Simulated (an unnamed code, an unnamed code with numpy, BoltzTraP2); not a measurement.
## CdS (Hawleyite): electron mobility, acoustic against temperature, fitted and tested on a withheld row

System: CdS (Hawleyite), 1 Cd and 1 S in the cell, space group F-43m. Cell as run: a = 4.070, b = 4.070, c = 4.070 Å, angles 60.0, 60.0, 60.0°, 2 atoms. From the study “What limits the mobility in CdS (Hawleyite)”.

Method: DFT LDA, scalar-relativistic, plane waves, PAW (unnamed code). Settings shared by all rows: cutoff 420 eV. The relaxation-time mobilities include in-scattering, computed again from the inputs after a first pass without it. The continuum model cannot tell whether a carrier traps itself on a few atoms, as holes do in many halides and oxides. Two models stand side by side: the polaron model dresses the carrier and counts polar modes alone, while the relaxation-time model keeps the bare mass and adds acoustic and impurity scattering, so their mobilities need not agree. Hellwarth's formula also reads low where kT is well under the phonon energy, by about 3kT/2ħω. These are closed-form models on parabolic, isotropic bands, good for trends.

Models at n = N_ionised = 1e16 cm^-3; no intervalley or optical deformation scattering.

The table, with one value held back:

```csv
temperature (K),"electron mobility, acoustic (cm²/Vs)"
100,422000
150,231000
200,150000
300,?
400,53100
500,38000
700,23000
```

Q: Choose a law, fit it, and give the withheld electron mobility, acoustic (temperature = 300 K).

**Law.** Phonon-limited mobilities often follow a power of the temperature over a limited range, a straight line of ln μ against ln T. Only rows from 200 K up are used. In symbols, ln μ = c0 + c1 ln T, with electron mobility, acoustic in cm²/Vs.

**Fit.** Least squares on 4 rows: the means are 6.01388 for ln T and 10.8467 for ln μ; the sums about the means are Sxx = 0.841449 and Sxy = -1.25978. So c1 = Sxy/Sxx = -1.4972 and c0 = 10.8467 − c1 × 6.01388 = 19.85.

```csv
temperature (K),ln T,ln μ,computed,fit,computed − fit
200,5.2983,11.9184,150000,149849.3,150.7
400,5.9915,10.8799,53100,53078.4,21.6
500,6.2146,10.5453,38000,38006.1,-6.1
700,6.5511,10.0432,23000,22964.2,35.8
```

The exponent is c1 = -1.5, so μ goes as T^-1.5 over this range. This recovers the T^(−3/2) law that the deformation-potential formula has built in.

**Prediction.** At temperature = 300 K, ln T = 5.7038, the fit gives ln μ = 11.3103, so the law predicts 81656.0 cm²/Vs. The computed value is 81800 cm²/Vs, 144.0 above the prediction (0.2 % of it). The row lies between fitted rows, so this is an interpolation.

Measured cost of this study's runs, whether or not they are used above (LDA, CdS, 2 atoms), all on 2 threads of AMD EPYC 9B45 (Zen 5), shared host:

| program | run | k-mesh | cutoff | dense mesh | runs | wall time |
| --- | --- | --- | --- | --- | --- | --- |
| unnamed code | SCF | 6×6×6 | 420 eV | – | 2 | 0.73 to 5.5 s each |
| unnamed code | cell relaxation | 8×8×8 | 420 eV | – | 3 | 0.87 to 13 s each |
| unnamed code | SCF | 8×8×8 | 420 eV | – | 1 | 0.58 s |
| unnamed code | SCF, dense-mesh levels and bands, from a saved state | 8×8×8 | 420 eV | 20×20×20 | 1 | 2.8 s |
| unnamed code | SCF and states at listed k-points, from a saved state | 8×8×8 | 420 eV | – | 1 | 1.4 s |
| BoltzTraP2 | BoltzTraP2 interpolation and integration | – | – | 20×20×20 | 1 | 3.6 s |
| unnamed code | SCF and states at listed k-points | 6×6×6 | 420 eV | – | 4 | 0.42 to 0.64 s each |
| unnamed code | relaxation of atoms and states at listed k-points | 6×6×6 | 420 eV | – | 2 | 1.6 to 1.8 s each |
| unnamed code | DFPT phonons | 8×8×8 | 420 eV | – | 1 | 10 s |

[Launcher and loader lines and one remark on files are left out of these logs.]

[Logs are printed without paths, hosts, clocks, repeated set-up lines and the standing remarks that a program may print on its own settings, such as how far it seeks lower states.]

[Hosts, paths, dates, database ids (printed as entryN), source tags and the programs' standing remarks are cut or masked in the printed files.]
